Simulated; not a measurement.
# Polarisability and absorbance of two-dimensional Sr2CaN2, part 2 of 2

Aim: how much light one layer of Sr2CaN2 absorbs, and at which energies.

DFT, PBE, plane-wave PAW, default files, scalar-relativistic, independent-particle optical response without local fields.

So far: The structure; Relaxation.

### Step 3. Ground state and bands

The self-consistent density comes first; it also tells whether there is a gap, which decides the occupations and the need for a Drude term.

This step: DFT, PBE, plane-wave PAW, default files, scalar-relativistic, ground state.

The cell differs from the one that the last finished run ended in (c 34.565 → 20.340 Å).

input.yaml reads:

```yaml
crystal:
  lattice:
    - [3.8002379937, -2.9e-09, 0.0]
    - [-5.7003569881, 3.2911026473, 0.0]
    - [0.0, 0.0, 20.34]
  atoms:
    - { symbol: Sr, position: [0.0, 0.0, 0.6311841816] }
    - { symbol: Sr, position: [0.0, 0.3333333333, 0.3688158184] }
    - { symbol: Ca, position: [0.0, 0.6666666667, 0.5] }
    - { symbol: "N", position: [0.0, 0.0, 0.4235535567] }
    - { symbol: "N", position: [0.0, 0.3333333333, 0.5764464433] }
kpoints:
  mp_grid: { grid: [14, 14, 1] }
  band_path:
    path:
      - [0.0, 0.0, 0.0]
      - [0.5, -0.5, 0.0]
      - [0.33333333, 0.0, 0.0]
      - [0.0, 0.0, 0.0]
    npoints: 20
scf:
  occupations: { method: fermi_dirac, width: 0.05 }
  n_extra_bands: 9
hamiltonian:
  xc: pbe
  pseudopotentials: { kind: paw }
output:
  forces: true
  stress: true
  populations: true
  write_bands: true
```

On the command line:

```console
> dft run input.yaml --threads 4 --pin off --max-ram 8192MiB --backend cpu --events-out ev --progress --plain --runs-dir out
```

Numbers of over 12 decimals in the logs are rounded to 6 here.

Log:

```text
[...]
Crystal: 5 atoms, lattice volume = 254.392 Å³
Basis set: ecut = 420 eV, 4975 PW (Γ), exchange–correlation on 54×90×288 points (8 copies of the dense FFT grid, shifted against one another)
Bands: 29, of which v1, the nominal top of the filled ones, is band 20 counted from 1 (19 counted from 0)
Symmetry: 12 space group operations
[...]
k-points: 24 of 196
[...]
SCF iter   1: F=—  HF=-9675.705099 eV  |F-HF|=—  |Δ(HF+E_count)|=         —  Δρ=3.77e-3  dr2=4.40e-1  ethr=1.77e-3  ⟨swp⟩=11.5  Hψ=4951  notcnv=0  defer=15
[...]
SCF iter  10: F=-9675.663244 eV  HF=-9675.663244 eV  |F-HF|=1.09e-8  |Δ(HF+E_count)|=   1.19e-7  Δρ=1.19e-6  dr2=1.25e-8  ethr=2.50e-10  ⟨swp⟩=13.4  Hψ=4024  notcnv=0
SCF 1 converged in 10 iterations: F = -9675.663244 eV  dr2 = 1.25e-8
[...]
NSCF: frozen V_eff on 61 k-points
SCF converged after 10 iterations
Free energy (F): -9675.663244 eV
[...]
Internal energy: -9675.644450 eV  (E = F + TS)
E sigma→0 (E₀):  -9675.653847 eV
Entropy (-TS):   -0.018793 eV (-3.759 meV/atom)
Fermi energy:    1.998577 eV
[...]
--- Forces (eV/Å), atoms counted from 1 ---
  atom   1  Sr     0.00000000     0.00000000    -0.00211325
  atom   2  Sr     0.00000000    -0.00000000     0.00211325
  atom   3  Ca     0.00000000     0.00000000     0.00000000
  atom   4  N      0.00000000     0.00000000    -0.00171370
  atom   5  N     -0.00000000    -0.00000000     0.00171370
  max |Σ_I F_I| component: 7.86e-17 eV/Å
--- Stress (GPa, compression-positive) ---
       -0.016853      -0.000000      -0.000000
        0.000000      -0.016853       0.000000
       -0.000000       0.000000      -0.005590
  P = ⅓ Tr σ = -0.0131 GPa (-0.131 kbar)
--- Band table (eV; the first three rows and the last of 24) ---
  k-point 0: bands = [... 16 lower, 1.3264, 1.3264, 1.6412, 1.7435, 1.7435, 2.1378, 3.7121, 4.4921, ... 5 higher]
  k-point 1: bands = [... 16 lower, 1.3493, 1.3759, 1.4382, 1.7532, 1.9407, 2.1778, 3.8025, 4.5526, ... 5 higher]
  k-point 2: bands = [... 16 lower, 1.1110, 1.4110, 1.5734, 1.7770, 2.1766, 2.3044, 4.0425, 4.7288, ... 5 higher]
  k-point 23: bands = [... 16 lower, 1.3356, 1.4528, 1.6227, 1.7232, 4.3379, 4.3747, 4.8775, 4.9341, ... 5 higher]
--- Löwdin populations: 5 sites ---
  site symbol       q [e]
     0     Sr      8.5540
     1     Sr      8.5540
     2     Ca      8.4855
     3      N      6.6245
     4      N      6.6245
  spilling = 0.028938 (of n_electrons = 40.000000)
```

Elapsed: 5.1 s, on 4 threads of Intel Xeon Platinum 8488C (Sapphire Rapids), shared host; peak memory 0.76 GiB; 16 s of CPU time.

In the SCF lines HF is the Harris–Foulkes energy and dr2 the Hartree energy of the density residual, in eV; the loop may stop once dr2 is under the threshold and the program's other checks hold. Hψ counts applications of the Hamiltonian.

Read-outs, printed or worked out from the files:

```
free energy         : -9675.6632 eV
Fermi energy        : 1.999 eV
electrons           : 40
symmetry operations : 12
gap on the path     : 0 eV
```

There are states at the Fermi level within the smearing, so the occupations stay smeared and the carriers get a Drude term.

Electronic bands along the path, in eV, zero at the Fermi level; # counts the bands kept:

```
  point     #5     #6     #7     #8     #9   #10   #11   #12
      Γ  -0.67  -0.67  -0.36  -0.26  -0.26  0.14  1.71  2.49
halfway  -1.11  -0.47  -0.26  -0.18   0.62  0.68  2.61  3.12
      M  -0.52  -0.35  -0.19  -0.12   1.95  1.95  2.62  2.95
halfway  -0.52  -0.44  -0.41  -0.19   2.13  2.15  2.76  3.02
      K  -0.67  -0.55  -0.32  -0.32   2.36  2.42  2.90  2.90
halfway  -1.07  -0.43  -0.42  -0.16   0.87  0.93  2.89  3.20
      Γ  -0.67  -0.67  -0.36  -0.26  -0.26  0.14  1.71  2.49
```

### Step 4. Spectrum

With the density converged, the vertical transitions are summed over the zone.

This step: DFT, PBE, plane-wave PAW, default files, scalar-relativistic, independent-particle optical response without local fields.

input.yaml, the sections that differ from step 3:

```yaml
kpoints:
  mp_grid: { grid: [18, 18, 1] }
scf:
  occupations: { method: fermi_dirac, width: 0.1 }
output:
  optics:
    e_range: [0, 20]
    de: 0.05
    sigma: 0.1
    drude_damping: 0.05
    nscf_kmesh: { grid: [27, 27, 1] }
    bands: { spectra_wanted_up_to: 20 }
# crystal, hamiltonian: as in step 3
```

Log:

```text
[...]
Crystal: 5 atoms, lattice volume = 254.392 Å³
Basis set: ecut = 420 eV, 4975 PW (Γ)
Bands: 25, of which v1, the nominal top of the filled ones, is band 20 counted from 1 (19 counted from 0)
Symmetry: 12 space group operations
[...]
k-points: 37 of 324
[...]
SCF iter   1: F=—  HF=-9675.718727 eV  |F-HF|=—  |Δ(HF+E_count)|=         —  Δρ=3.15e-3  dr2=3.13e-1  ethr=1.77e-3  ⟨swp⟩=10.5  Hψ=6167  notcnv=0
[...]
SCF iter  14: F=-9675.692520 eV  HF=-9675.692520 eV  |F-HF|=5.46e-12  |Δ(HF+E_count)|=  3.64e-12  Δρ=9.04e-9  dr2=4.89e-13  ethr=1.00e-12  ⟨swp⟩=3.5  Hψ=2343  notcnv=0
SCF 1 converged in 14 iterations: F = -9675.692520 eV  dr2 = 4.89e-13
[...]
output.optics: what the bands over the 129 summed would add to eps1, eps2 and the energy-loss function is held between a lower and an upper bound (5 Lanczos steps). eps1, eps2 and their loss function (loss_summed_bands) are given on every row as the summed bands alone make them. Along an axis, on a row where the two bounds hold the loss function to about 1 % of the greater of itself and 0.5 % of |1/eps|, its cell (loss_completed) is given, with the completed eps1 and eps2 that it is formed of (a cell that is left empty reads nan in the table and null in the record). The two bounds hold it so along every axis on all 400 rows up to 20.000 eV. [rest of the remark cut]
SCF converged after 14 iterations
Free energy (F): -9675.692520 eV
[...]
Internal energy: -9675.612745 eV  (E = F + TS)
E sigma→0 (E₀):  -9675.652633 eV
Entropy (-TS):   -0.079775 eV (-15.955 meV/atom)
Fermi energy:    1.983679 eV
[...]
--- Band table (eV; the first three rows and the last of 37) ---
  k-point 0: bands = [... 16 lower, 1.1910, 1.1910, 1.5864, 1.6084, 1.6084, 2.0654, 3.7209, 4.4874, ... 1 higher]
  k-point 1: bands = [... 16 lower, 1.2050, 1.2414, 1.3740, 1.6143, 1.8022, 2.0902, 3.7771, 4.5237, ... 1 higher]
  k-point 2: bands = [... 16 lower, 1.1205, 1.2443, 1.3758, 1.6301, 1.9945, 2.1671, 3.9315, 4.6308, ... 1 higher]
  k-point 36: bands = [... 16 lower, 1.1951, 1.3127, 1.5441, 1.5441, 4.2760, 4.3405, 4.8241, 4.8241, ... 1 higher]
```

Elapsed: 3.6 min, on 4 threads; peak memory 3.3 GiB; 13 min of CPU time.

This step gave:

| Quantity | Value |
| --- | --- |
| strongest absorbance peak | 7.230 eV |
| peak absorbance | 14.38 % |
| bands summed | 129 |
| spectra valid up to | 28.42 eV |
| program's estimate of the k-sum error in Im epsilon | 0.06 % |
| electrons in the f-sum | 31.65 |

The absorbance of the free sheet, E ∥ x or y has structure finer than the step of the table below, so its rows give means over 0.5 eV, whole bins alone (the curve runs from 0.3 to 20 eV). Peaks (eV: height): 3.00: 9.24, 3.65: 13.1, 6.35: 10.3, 7.25: 14.3, 8.65: 10.8, 13.85: 5.23, 19.15: 12.8.

Table of absorbance of the free sheet, E ∥ x or y by photon energy; means over each step:

```
photon energy (eV)  absorbance of the free sheet, E ∥ x or y (%)
               1.0                                          3.03
               1.5                                          2.59
               2.0                                          3.82
               2.5                                          5.21
               3.0                                          7.49
               3.5                                          9.50
               4.0                                          9.43
               4.5                                          6.78
               5.0                                          6.87
               5.5                                          7.93
               6.0                                          9.32
               6.5                                          9.51
               7.0                                          10.6
               7.5                                          13.3
               8.0                                          9.80
               8.5                                          9.79
               9.0                                          8.83
               9.5                                          5.19
              10.0                                          4.91
              10.5                                          4.07
              11.0                                          4.06
              11.5                                          4.34
              12.0                                          3.49
              12.5                                          3.52
              13.0                                          3.58
              13.5                                          4.70
              14.0                                          4.79
              14.5                                          4.30
              15.0                                          4.49
              15.5                                          4.05
              16.0                                          3.69
              16.5                                          3.48
              17.0                                          2.96
              17.5                                          3.25
              18.0                                          4.63
              18.5                                          6.49
              19.0                                          9.69
              19.5                                          10.2
```

The Im polarisability per area, E ∥ x or y has structure finer than the step of the table below, so its rows give means over 0.5 eV, whole bins alone (the curve runs from 0.3 to 20 eV). Peaks (eV: height): 0.85: 6.35, 3.00: 5.35, 3.65: 6.53, 7.20: 3.65, 19.15: 1.21.

The Im polarisability per area, E ∥ x or y by photon energy; means over each step:

```
photon energy (eV)  Im polarisability per area, E ∥ x or y (Å)
               1.0                                        5.03
               1.5                                        2.82
               2.0                                        3.11
               2.5                                        3.45
               3.0                                        4.29
               3.5                                        4.72
               4.0                                        4.12
               4.5                                        2.55
               5.0                                        2.33
               5.5                                        2.46
               6.0                                        2.70
               6.5                                        2.55
               7.0                                        2.67
               7.5                                        3.24
               8.0                                        2.15
               8.5                                        2.01
               9.0                                        1.71
               9.5                                       0.907
              10.0                                       0.813
              10.5                                       0.637
              11.0                                       0.603
              11.5                                       0.620
              12.0                                       0.474
              12.5                                       0.458
              13.0                                       0.449
              13.5                                       0.575
              14.0                                       0.566
              14.5                                       0.487
              15.0                                       0.492
              15.5                                       0.428
              16.0                                       0.376
              16.5                                       0.344
              17.0                                       0.282
              17.5                                       0.301
              18.0                                       0.424
              18.5                                       0.591
              19.0                                       0.893
              19.5                                       0.918
```

The Re polarisability per area, E ∥ x or y by photon energy:

photon energy (eV), Re polarisability per area, E ∥ x or y (Å) and a bar from the least value:
```
      0.5       2.21 ######################
      1.0       2.23 ######################
      1.5       2.69 #########################
      2.0       3.64 ##############################
      2.5       3.55 #############################
      3.0       1.94 ####################
      3.5       3.35 ############################
      4.0      -0.07 ########
      4.5       0.05 #########
      5.0       0.43 ###########
      5.5       0.94 ##############
      6.0       0.47 ############
      6.5       0.02 #########
      7.0       0.91 ##############
      7.5      -0.64 #####
      8.0      -1.42 #
      8.5      -0.65 #####
      9.0      -1.53 
      9.5      -1.01 ###
     10.0      -0.89 ####
     10.5      -0.74 #####
     11.0      -0.35 #######
     11.5      -0.42 ######
     12.0      -0.36 #######
     12.5      -0.18 ########
     13.0      -0.12 ########
     13.5      -0.12 ########
     14.0      -0.15 ########
     14.5      -0.07 ########
     15.0      -0.10 ########
     15.5      -0.05 #########
     16.0      -0.05 #########
     16.5       0.06 #########
     17.0       0.12 ##########
     17.5       0.32 ###########
     18.0       0.42 ###########
     18.5       0.59 ############
     19.0       0.64 #############
     19.5       0.20 ##########
     20.0       0.19 ##########
```

### Step 5. What came out

* gap on the path: 0 eV
* strongest absorbance peak: 7.23 eV
* peak absorbance: 14.4 %

**Reading.** At this level (PBE, independent particles) the Sr2CaN2 sheet is metallic or nearly so and absorbs 4.5 % of green light at normal incidence. In the base run the highest peak of the absorbance, the carriers’ rise at the lowest energies apart, is 14.4 % of normally incident light, at 7.23 eV (E ∥ x, up to 20 eV). In the base run ε includes the program's bounded estimate of what the bands above those summed add. The carriers' damping of 0.05 eV is typed, not computed; it shapes the response at the lowest energies. In the base run the cell is 20.3 Å high, and the in-plane polarisability is (ε − 1) times that height over 4π; a run in another cell uses its own height. Bands touch or overlap by little at this level, so the carriers are few and their weight hangs on smearing, mesh and functional. The Fermi-Dirac width of 0.1 eV acts as an electron temperature of 1200 K in the carriers' term. Besides steps told in other documents, this task had 1 step that ran out of time; those not told in a step above aren't shown.

[Logs are printed without paths, hosts, clocks, repeated set-up lines and the standing remarks that a program may print on its own settings, such as how far it seeks lower states.]

[Hosts, paths, dates, database ids (printed as entryN), source tags and the programs' standing remarks are cut or masked in the printed files.]
